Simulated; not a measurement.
# Collinear magnetic orders of EuSi2Pd2

Does EuSi2Pd2 prefer parallel or opposed moments?

Method: PBEsol with U = 6 eV on Eu f; plane-wave spin-polarised DFT, collinear, default PAW files, self-consistent single point.

### Step 1. Set-up

Symmetry: I4/mmm, No. 139, tetragonal system. The conventional cell has a = 4.237 Å, b = 4.237 Å, c = 9.953 Å, α = 90.00°, β = 90.00°, γ = 90.00°. Nearest to Eu lie 10 Si at 3.23 to 3.77 Å and 8 Pd at 3.27 Å. Nearest to Si lie 1 Si at 2.42 Å and 4 Pd at 2.47 Å and 5 Eu at 3.23 to 3.77 Å. Nearest to Pd lie 4 Si at 2.47 Å and 4 Pd at 3.00 Å and 4 Eu at 3.27 Å. Farther neighbours are not listed.

### Step 2. Run 1 (ferro +)

A self-consistent run from these starting moments shows which magnetic state they lead to.

All moments start parallel, the simplest order.

input.yaml

```yaml
crystal:
  lattice:
    - [-2.1183862774, 2.1183862774, 4.9763781009]
    - [2.1183862774, -2.1183862774, 4.9763781009]
    - [2.1183862774, 2.1183862774, -4.9763781009]
  atoms:
    - { symbol: Eu, position: [0.0, 0.0, 0.0], spin: 7.0 }
    - { symbol: Si, position: [0.62154716, 0.62154716, 0.0] }
    - { symbol: Si, position: [0.37845284, 0.37845284, 0.0] }
    - { symbol: Pd, position: [0.25, 0.75, 0.5] }
    - { symbol: Pd, position: [0.75, 0.25, 0.5] }
magnetization:
  spin_polarized: true
kpoints:
  mp_grid: { grid: [14, 14, 14] }
hamiltonian:
  xc: pbesol
  hubbard:
    sites: [{ species: Eu, l: f, u_eff: 6.0 }]
    projectors: ortho-atomic
scf:
  occupations: { method: fermi_dirac, width: 0.1 }
  lower_state_search: "off"
checkpoint:
  write: ground.run
  compress: false
  write_wavefunctions: false
  write_every: 100000
output:
  write_density: true
  write_potential: true
  elf: true
  volumetric_format: npy
```

Command:

```bash
> dft run input.yaml --threads 4 --pin off --max-ram 8192MiB --backend cpu --events-out ev --progress --plain --runs-dir out
```

Numbers of over 12 decimals in the logs are rounded to 6 here.

The program printed:

```text
Engine: dft, aarch64-unknown-linux-gnu
Pseudopotentials: kind: paw
Pseudopotential: Eu, paw, valence charge 17, recommended cutoff 420 eV (normal), Eu.paw
Pseudopotential: Si, paw, valence charge 4, recommended cutoff 420 eV (normal), Si.paw
Pseudopotential: Pd, paw, valence charge 18, recommended cutoff 420 eV (normal), Pd.paw
Functional definition: PBEsol
  exchange = pbesol_x
  correlation = pbesol_c
Crystal: 5 atoms, lattice volume = 89.327 Å³
Basis set: ecut = 420 eV, 1729 PW (Γ)
Bands: 41, of which v1, the nominal top of the filled ones, is band 31 counted from 1 (30 counted from 0)
Symmetry: 16 space group operations
Space group: I4/mmm (ITA 139), of the structure as read, at distance tolerance 4.5e-5 Å
Magnetic group: BNS 139.531 (UNI 1191), of the structure as read, at distance tolerance 4.5e-5 Å
k-points: 244 of 2744
Non-local potential: Eu, projectors of the file, l = 0: 3, l = 1: 2, l = 2: 2, l = 3: 3
Non-local potential: Si, projectors of the file, l = 0: 2, l = 1: 2, l = 2: 2
Non-local potential: Pd, projectors of the file, l = 0: 2, l = 1: 2, l = 2: 2, l = 3: 1
PAW form: soft (Blöchl's): semilocal exchange-correlation on the pseudo side does not see the compensation charge
PAW frozen core: Eu, regenerated for the run's functional, and the local potential with it (the file was generated under x = pbe(κ = 0.804, μ = 0.219515), c = pbe(β = 0.066725))
PAW frozen core: Si, regenerated for the run's functional, and the local potential with it (the file was generated under x = pbe(κ = 0.804, μ = 0.219515), c = pbe(β = 0.066725))
PAW frozen core: Pd, regenerated for the run's functional, and the local potential with it (the file was generated under x = pbe(κ = 0.804, μ = 0.219515), c = pbe(β = 0.066725))
PAW one-centre angular grid: Eu, 590 points (default); XC on 64 Gauss nodes
PAW one-centre angular grid: Si, 110 points (default); XC on 64 Gauss nodes
PAW one-centre angular grid: Pd, 590 points (default); XC on 64 Gauss nodes
Initial density: superposition of atomic densities (chi_scale 0.1, normalization cell)
Starting moments: Σ|m| = 7 μB on 1 of 5 sites
Initial wavefunctions: pseudopotential atomic-orbital guess
Functional: x = pbesol(κ = 0.804, μ = 0.123457), c = pbesol(β = 0.046)
SCF iter   1: F=—  HF=-23733.848139 eV  |F-HF|=—  |Δ(HF+E_count)|=         —  Δρ=2.48e-1 (↑2.48e-1 ↓1.98e-1)  dr2=8.82e1  dr2_m=2.96e1  M=7.491 μB ∫|m|=7.841 μB  β_m=1.00  ethr=3.10e-3  ⟨swp⟩=6.2  Hψ=78311  notcnv=0
preconditioner: auto → Kerker (q_TF=auto, 2.560 Å⁻¹)  [metal: Δε(μ)=0.010 eV  Ē_g=9.139 eV  σ=0.100 eV  W_gap=0.03  n_scr=32 (ndim 8)  ℏωp=25.8 eV  f_vac=0.000  D(μ)=2.18/eV (n_scr^D=14)]
spin=Collinear: Kerker preconditioning applied to the charge; magnetization (m = ρ↑ − ρ↓) channel mixes plain (no charge-response kernel on spin).
SCF iter   2: F=—  HF=-23717.221543 eV  |F-HF|=—  |Δ(HF+E_count)|=    1.66e1  Δρ=4.44e-2 (↑4.44e-2 ↓3.08e-2)  dr2=5.01e0  dr2_m=5.67e-1  M=7.229 μB ∫|m|=7.328 μB  β_m=1.00  ethr=3.10e-3  ⟨swp⟩=4.1  Hψ=57963  notcnv=0  defer=23
SCF iter   3: F=—  HF=-23719.348229 eV  |F-HF|=—  |Δ(HF+E_count)|=    2.13e0  Δρ=1.97e-2 (↑1.97e-2 ↓1.45e-2)  dr2=9.18e-1  dr2_m=2.91e-2  M=7.202 μB ∫|m|=7.251 μB  β_m=1.00  ethr=3.10e-3  ⟨swp⟩=3.6  Hψ=37078  notcnv=0  defer=1440
SCF iter   4: F=—  HF=-23721.245199 eV  |F-HF|=—  |Δ(HF+E_count)|=    1.90e0  Δρ=1.95e-2 (↑1.95e-2 ↓6.01e-3)  dr2=3.84e-1  dr2_m=7.35e-2  M=7.080 μB ∫|m|=7.121 μB  β_m=0.30  ethr=1.50e-3  ⟨swp⟩=4.3  Hψ=43307  notcnv=0  defer=1511
SCF iter   5: F=—  HF=-23723.332335 eV  |F-HF|=—  |Δ(HF+E_count)|=    2.09e0  Δρ=4.38e-3 (↑2.64e-3 ↓4.38e-3)  dr2=3.54e-2  dr2_m=5.27e-3  M=7.165 μB ∫|m|=7.201 μB  β_m=1.00  ethr=6.29e-4  ⟨swp⟩=3.1  Hψ=35679  notcnv=0  defer=1429
SCF iter   6: F=—  HF=-23724.051995 eV  |F-HF|=—  |Δ(HF+E_count)|=   7.20e-1  Δρ=2.19e-3 (↑2.15e-3 ↓2.19e-3)  dr2=2.32e-2  dr2_m=2.63e-4  M=7.168 μB ∫|m|=7.201 μB  β_m=1.00  ethr=5.81e-5  ⟨swp⟩=2.3  Hψ=32017  notcnv=0  defer=1429
SCF iter   7: F=—  HF=-23724.384736 eV  |F-HF|=—  |Δ(HF+E_count)|=   3.33e-1  Δρ=3.44e-3 (↑3.44e-3 ↓7.60e-4)  dr2=6.21e-3  dr2_m=3.34e-3  M=7.138 μB ∫|m|=7.172 μB  β_m=0.30  ethr=3.80e-5  ⟨swp⟩=2.5  Hψ=33109  notcnv=0  defer=1429
SCF iter   8: F=—  HF=-23724.508101 eV  |F-HF|=—  |Δ(HF+E_count)|=   1.23e-1  Δρ=1.92e-3 (↑1.92e-3 ↓7.61e-4)  dr2=1.41e-3  dr2_m=1.36e-3  M=7.145 μB ∫|m|=7.177 μB  β_m=0.30  ethr=1.02e-5  ⟨swp⟩=2.0  Hψ=29270  notcnv=0  defer=1419
SCF iter   9: F=—  HF=-23724.570015 eV  |F-HF|=—  |Δ(HF+E_count)|=   6.19e-2  Δρ=9.00e-4 (↑8.26e-4 ↓9.00e-4)  dr2=2.71e-4  dr2_m=5.69e-4  M=7.148 μB ∫|m|=7.180 μB  β_m=0.30  ethr=2.32e-6  ⟨swp⟩=2.3  Hψ=30217  notcnv=0  defer=1419
Mixer restart at iter 9: flushing history
spin-set hold released at iteration 9 (site moments contracting): the magnetisation degrees of freedom join the quasi-Newton model from the next iteration; the mixer history was flushed
SCF iter  10: F=—  HF=-23724.599603 eV  |F-HF|=—  |Δ(HF+E_count)|=   2.96e-2  Δρ=8.34e-4 (↑5.52e-4 ↓8.34e-4)  dr2=1.02e-4  dr2_m=3.76e-4  M=7.150 μB ∫|m|=7.182 μB  β_m=0.65  ethr=4.45e-7  ⟨swp⟩=2.4  Hψ=31460  notcnv=0  defer=1419
SCF iter  11: F=—  HF=-23724.629919 eV  |F-HF|=—  |Δ(HF+E_count)|=   3.03e-2  Δρ=1.29e-3 (↑1.29e-3 ↓3.23e-4)  dr2=1.03e-3  dr2_m=4.70e-4  M=7.147 μB ∫|m|=7.179 μB  β_m=0.51  ethr=1.67e-7  ⟨swp⟩=3.2  Hψ=44658  notcnv=0  defer=1419
SCF iter  12: F=—  HF=-23724.629591 eV  |F-HF|=—  |Δ(HF+E_count)|=   3.29e-4  Δρ=2.82e-4 (↑2.82e-4 ↓2.57e-4)  dr2=1.34e-6  dr2_m=5.93e-5  M=7.152 μB ∫|m|=7.183 μB  β_m=0.75  ethr=1.67e-7  ⟨swp⟩=2.0  Hψ=30178  notcnv=0  defer=1419
SCF iter  13: F=—  HF=-23724.629634 eV  |F-HF|=—  |Δ(HF+E_count)|=   4.34e-5  Δρ=1.62e-4 (↑1.62e-4 ↓6.23e-5)  dr2=7.35e-6  dr2_m=1.01e-5  M=7.152 μB ∫|m|=7.183 μB  β_m=0.88  ethr=2.19e-9  ⟨swp⟩=3.0  Hψ=35795  notcnv=0  defer=1419
SCF iter  14: F=—  HF=-23724.629635 eV  |F-HF|=—  |Δ(HF+E_count)|=   7.07e-7  Δρ=3.00e-5 (↑3.00e-5 ↓2.67e-5)  dr2=3.24e-6  dr2_m=2.28e-8  M=7.153 μB ∫|m|=7.184 μB  β_m=0.68  ethr=2.19e-9  ⟨swp⟩=2.0  Hψ=32866  notcnv=0  defer=1419
SCF iter  15: F=-23724.629634 eV  HF=-23724.629634 eV  |F-HF|=2.23e-8  |Δ(HF+E_count)|=   6.09e-7  Δρ=4.31e-6 (↑4.31e-6 ↓4.03e-6)  dr2=3.51e-8  dr2_m=4.48e-9  M=7.153 μB ∫|m|=7.184 μB  ethr=1.64e-10  ⟨swp⟩=11.2  Hψ=102778  notcnv=0
SCF 1 converged in 15 iterations: F = -23724.629634 eV  dr2 = 3.51e-8
  greatest PAW one-centre occupation: 1.000 electrons in one spin orbital (limit 2), on the Eu atom at site 0 (counted from 0), in its partial waves of l = 0
SCF converged after 15 iterations
Magnetization: 7.1529 μB (34.0765 up, 26.9235 down)
Absolute magnetization: 7.1851 μB (∫|ρ↑−ρ↓|, with the PAW one-centre terms)
Spin contamination: 0.1049 ħ² per cell (⟨S²⟩ above its minimum at these occupations)
Per-site moments (μB) at R_I (Å): [(6.881766, 1.332737), (0.00133463, 0.998027), (0.00133463, 0.998027), (0.016867, 1.020637), (0.016867, 1.020637)]
Free energy (F): -23724.629634 eV
Harris-Foulkes:  -23724.629634 eV  (|F-HF|=2.23e-8)
Internal energy: -23724.528419 eV  (E = F + TS)
E sigma→0 (E₀):  -23724.579027 eV
Entropy (-TS):   -0.101215 eV (-20.243 meV/atom)
Fermi energy:    14.060844 eV
--- Per-component energies (eV) ---
  E_band       = -398.240240
  E_kinetic    = 1464.727459
  E_local      = -7019.119009  (includes V_loc(G=0)·N_el)
  E_nonlocal   = 965.316108
  E_hartree    = 2911.908080
  E_xc         = -624.356362
  E_vxc        = -723.317658  (∫ρ·V_xc dr)
  E_hubbard    = 0.319132  (on-site DFT+U / exact-exchange correction)
  E_vhub       = -20.106319  (the Hubbard potential's part of the band-sum identity)
  E_paw        = -14655.710243  (= ΣΔE_a)
  E_vpaw       = -889.566736  (= ΣTr[D̂ρ^β])
  E_aug_tail   = 0.000428  (compensation charges beyond the density's cutoff)
  E_ewald      = -6768.869014
  E_core_change = 1.255001  (= ΣΔE_core)
  E_smearing   = -0.101215  (= −TS)
  E_closure    = -0.000000  (closes the sum)
  Σ components = -23724.629634   (vs F -23724.629634, Δ=0.00e0)
--- Band table (eV; the first three rows and the last of 488) ---
  k-point 0 ↑: bands = [... 27 lower, 12.7497, 12.8229, 12.8229, 12.8470, 12.9145, 13.1236, 13.1236, 14.2876, ... 6 higher]
  k-point 1 ↑: bands = [... 27 lower, 12.7309, 12.8181, 12.8269, 12.8302, 12.9081, 13.2008, 13.3490, 14.1362, ... 6 higher]
  k-point 2 ↑: bands = [... 27 lower, 12.7513, 12.8030, 12.8178, 12.8736, 12.9018, 13.3578, 13.5209, 13.8469, ... 6 higher]
  k-point 243 ↓: bands = [... 27 lower, 15.5508, 17.8892, 18.1558, 18.2501, 18.3132, 18.3132, 19.2032, 19.2032, ... 6 higher]
Occupation matrices written to <dir>
```

Wall time 51 s (4 threads of Arm Neoverse V2, shared host); peak memory 1.7 GiB.

Site moment by atom:

```
atom  site moment (μB)
 Eu1              6.88
 Si2              0.00
 Si3              0.00
 Pd4              0.02
 Pd5              0.02
```

The run ends ferromagnetic, with moments up to 6.88 μB.

Spin density in the ac plane of the conventional cell at fractional y = 0.000, with atoms of Eu and Si and Pd within 0.2 Å of it.

Ten even steps from '0' (0 e/Å³) to '9' (14 e/Å³), each cell a mean:
```
63000000000015
00000000000000
00000000000000
00000000000000
00000000000000
00000000000000
00000000000000
00000000000000
00000000000000
00000000000000
00000000000000
00000000000000
00000000000000
00000000000000
00000000000000
00000000000000
00000000000000
00000000000000
00000000000000
00000000000000
00000000000000
00000000000000
21000000000001
94000000000027
```
Columns run along a (4.2 Å), rows up along c (10.0 Å), edges of the conventional cell, whose origin can differ from the input's. Atoms in or near the plane, at fractional coordinates: Eu at (0.00, 0.00), Si at (0.00, 0.62), Si at (0.00, 0.38), Pd at (0.50, 0.25), Pd at (0.50, 0.75).

Valence density in the ac plane of the conventional cell at fractional y = 0.000, with atoms of Eu and Si and Pd within 0.2 Å of it. It is the smooth field of the valence electrons, not physical close to the nuclei.

Ten steps, logarithmic in the rise over the least value, from '0' (0 e/Å³) to '9' (13 e/Å³), each cell a mean:
```
98631000002579
66421000001356
32111111111122
00012344321000
00124688753100
11125899974211
22235899864222
22223577643222
01222222222221
01221111112221
22211000001222
32210000001122
32210000001122
22221000011222
01222111112220
12222344332221
22234688753222
11235899974211
00125899863110
00013577642100
11011222211001
43210011101134
87531000002467
98641000002579
```
Columns run along a (4.2 Å), rows up along c (10.0 Å), edges of the conventional cell, whose origin can differ from the input's. Atoms in or near the plane, at fractional coordinates: Eu at (0.00, 0.00), Si at (0.00, 0.62), Si at (0.00, 0.38), Pd at (0.50, 0.25), Pd at (0.50, 0.75).

ELF in the ac plane of the conventional cell at fractional y = 0.000, with atoms of Eu and Si and Pd within 0.2 Å of it. It is the smooth field of the valence electrons, not physical close to the nuclei.

Ten even steps from '0' (0.06) to '9' (0.83), each cell a mean:
```
37851000003785
88620012101478
43101222210023
00012233321100
11123555542111
33224543553233
55533554553455
35753455434664
43775322236853
43676422357753
77775321246777
99863100125789
99864210135789
56775322246765
43686322347743
34774333335763
46643455543565
44424543553344
22223554552222
00112455432110
00011222221000
65310122210146
78740011001688
16961000003883
```
Columns run along a (4.2 Å), rows up along c (10.0 Å), edges of the conventional cell, whose origin can differ from the input's. Atoms in or near the plane, at fractional coordinates: Eu at (0.00, 0.00), Si at (0.00, 0.62), Si at (0.00, 0.38), Pd at (0.50, 0.25), Pd at (0.50, 0.75).

### Step 3. Start 2: antiferro q=(0,0,1/2) +−

Wavevectors q are in fractions of the reciprocal vectors of the first cell as typed.

Opposed moments come next; the k mesh has the same density, so that energies compare.

This order needs a doubled cell of 10 atoms.

input.yaml, the sections that differ from step 2:

```yaml
crystal:
  lattice:
    - [-2.1183862774, 2.1183862774, 4.9763781009]
    - [2.1183862774, -2.1183862774, 4.9763781009]
    - [4.2367725548, 4.2367725548, -9.9527562018]
  atoms:
    - { symbol: Eu, position: [0.0, 0.0, 0.0], spin: 7.0 }
    - { symbol: Eu, position: [0.0, 0.0, 0.5], spin: -7.0 }
    - { symbol: Si, position: [0.62154716, 0.62154716, 0.0] }
    - { symbol: Si, position: [0.62154716, 0.62154716, 0.5] }
    - { symbol: Si, position: [0.37845284, 0.37845284, 0.0] }
    - { symbol: Si, position: [0.37845284, 0.37845284, 0.5] }
    - { symbol: Pd, position: [0.25, 0.75, 0.25] }
    - { symbol: Pd, position: [0.25, 0.75, 0.75] }
    - { symbol: Pd, position: [0.75, 0.25, 0.25] }
    - { symbol: Pd, position: [0.75, 0.25, 0.75] }
kpoints:
  mp_grid: { grid: [14, 14, 7] }
# magnetization, hamiltonian, scf, checkpoint: as in step 2
# output: removed
```

The program printed:

```text
[...]
Crystal: 10 atoms, lattice volume = 178.654 Å³
Basis set: ecut = 420 eV, 3475 PW (Γ)
Bands: 82, of which v1, the nominal top of the filled ones, is band 61 counted from 1 (60 counted from 0)
Symmetry: 8 space group operations
[...]
k-points: 228 of 1372
[...]
Starting moments: Σ|m| = 14 μB on 2 of 10 sites
Starting magnetic order: antiferromagnet; a translation exchanges its spin sublattices: spin-degenerate at every k-point
[...]
SCF iter   1: F=—  HF=-47467.881152 eV  |F-HF|=—  |Δ(HF+E_count)|=         —  Δρ=2.24e-1 (↑2.24e-1 ↓2.24e-1)  dr2=1.77e2  dr2_m=5.92e1  M=0.000 μB ∫|m|=15.708 μB  β_m=1.00  ethr=3.10e-3  ⟨swp⟩=6.0  Hψ=74645  notcnv=0  defer=34
[...]
SCF iter  16: F=-47449.266683 eV  HF=-47449.266683 eV  |F-HF|=1.24e-9  |Δ(HF+E_count)|=   4.34e-9  Δρ=9.00e-7 (↑9.00e-7 ↓9.00e-7)  dr2=1.80e-9  dr2_m=7.31e-10  M=0.000 μB ∫|m|=14.352 μB  ethr=5.57e-11  ⟨swp⟩=1.0  Hψ=46141  notcnv=0
SCF 1 converged in 16 iterations: F = -47449.266683 eV  dr2 = 1.80e-9
[...]
SCF converged after 16 iterations
an eigenvalue changed by more than its tolerance at an iteration that met the thresholds in force, so the SCF went on 1 time: the last check found none over its tolerance
Magnetization: 0.0000 μB (61.0000 up, 61.0000 down)
Absolute magnetization: 14.3608 μB (∫|ρ↑−ρ↓|, with the PAW one-centre terms)
[...]
Per-site moments (μB) at R_I (Å): [(6.880965, 1.332737), (-6.880965, 1.332737), (-0.00158841, 0.998027), (0.00158841, 0.998027), (-0.00158841, 0.998027), (0.00158841, 0.998027), (-1.494725216536465e-16, 1.020637), (-1.1825222042620527e-16, 1.020637), (3.450018661053609e-17, 1.020637), (-2.06741286516382e-16, 1.020637)]
Free energy (F): -47449.266683 eV
[...]
Internal energy: -47449.066025 eV  (E = F + TS)
E sigma→0 (E₀):  -47449.166354 eV
Entropy (-TS):   -0.200658 eV (-20.066 meV/atom)
Fermi energy:    14.060162 eV
[...]
Occupation matrices written to <dir>
```

Wall time 92 s (4 threads); peak memory 4.6 GiB; 6.1 min of CPU time.

Site moment by atom:

```
atom  site moment (μB)
 Eu1              6.88
 Eu2             -6.88
 Si3              0.00
 Si4              0.00
 Si5              0.00
 Si6              0.00
 Pd7              0.00
 Pd8              0.00
 Pd9              0.00
Pd10              0.00
```

The run ends antiferromagnetic, with moments up to 6.88 μB, 0.742 meV an atom below the first run in free energy.

[end of part 1 of 2]

[Logs and program files are shortened in this print: banners, set-up blocks, solver, clock and traceback lines can be left out without a mark of their own.]

[Logs are printed without paths, hosts, clocks, repeated set-up lines and the standing remarks that a program may print on its own settings, such as how far it seeks lower states.]

[Hosts, paths, dates, database ids (printed as entryN), source tags and the programs' standing remarks are cut or masked in the printed files.]

[Where a cell is said to come from a database of computed structures, the database is the Materials Project.]
